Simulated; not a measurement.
## TiS2 (P-3m1): energy less the reference against volume, fitted and tested on a withheld row

The database entry behind the starting cell is an old determination (1949), so it need not match the best structure at ambient conditions.

System: TiS2 (P-3m1), 2 S and 1 Ti in the cell. From the study “TiS2 (P-3m1): zone-centre modes under pressure”.

Method: DFT PBEsol+D3(BJ), scalar-relativistic, plane waves, PAW; PAW set soft_1. Settings shared by all rows: cutoff 420 eV, 15×15×8 k-mesh. The PAW files were made for PBE; the program adapts parts of them to the functional of the run, but their partial waves stay those of PBE, an approximation that was not tested in this session. Only the zone centre was solved, so an instability at another wavevector cannot show here.

Each row is one cell with its response, relaxed at fixed volume as far as symmetry leaves anything free; energies are extrapolated to zero smearing, and E0 is that at rest; shape and atoms are relaxed in each cell where symmetry leaves them free; all runs use 15×15×8 k points and Methfessel-Paxton smearing of 0.2 eV.

Computed values, one withheld:

| volume (Å³/atom) | energy less the reference (meV/atom) |
| --- | --- |
| 15.096 | ? |
| 15.431 | 23.47 |
| 15.767 | 12.58 |
| 16.102 | 5.34 |
| 16.438 | 1.29 |
| 16.606 | 0.32 |
| 16.773 | 0.00 |
| 17.109 | 1.08 |
| 17.444 | 4.15 |
| 17.78 | 8.88 |

Q: Choose a law, fit it, and give the withheld energy less the reference (volume = 15.096 Å³/atom).

**Law.** Energy against volume follows the Birch–Murnaghan form, which is a polynomial in the Eulerian strain: third order, a cubic in t = (V/16.606)^(−2/3) − 1. In symbols, E = c0 + c1 t + c2 t² + c3 t³, with energy less the reference in meV/atom.

**Fit.** Least squares on 9 rows gives c0 = 0.33924, c1 = 94.5288, c2 = 6855.61 and c3 = 9294.04.

| volume (Å³/atom) | t | computed | fit | computed − fit |
| --- | --- | --- | --- | --- |
| 15.431 | 0.05014 | 23.47 | 23.486 | -0.016 |
| 15.767 | 0.035168 | 12.58 | 12.547 | 0.033 |
| 16.102 | 0.02076 | 5.34 | 5.339 | 0.001 |
| 16.438 | 0.0068019 | 1.29 | 1.302 | -0.012 |
| 16.606 | 0 | 0.32 | 0.339 | -0.019 |
| 16.773 | -0.0066487 | 0.00 | 0.011 | -0.011 |
| 17.109 | -0.019697 | 1.08 | 1.066 | 0.014 |
| 17.444 | -0.032288 | 4.15 | 4.121 | 0.029 |
| 17.78 | -0.044519 | 8.88 | 8.898 | -0.018 |

The slope vanishes at t = -0.006994, so the minimum lies at V = 16.606 × (1 + t)^(−3/2) = 16.78 Å³/atom. There B = V d²E/dV² = (4/9)(1 + t)² (d²E/dt²) / V = 55.7 GPa.

**Prediction.** At volume = 15.096 Å³/atom, t = 0.065619, so the law predicts 38.688 meV/atom. The computed value is 38.51 meV/atom, 0.178 below the prediction. The row lies beyond the fitted rows, so this is an extrapolation. The miss is 9.2 times the rms residual of the fit, 0.019.

Wall times in the study that this comes from, which may hold more runs than are used here (PBEsol+D3(BJ), TiS2, 3 atoms, k-mesh 15×15×8, cutoff 420 eV), all on 4 threads of Arm Neoverse V1, shared host:

| run | runs | wall time |
| --- | --- | --- |
| cell relaxation | 12 | 5.6 to 16 s each |
| DFPT phonons | 10 | 39 to 46 s each |

[Hosts, paths, dates, database ids (printed as entryN), source tags and the programs' standing remarks are cut or masked in the printed files.]
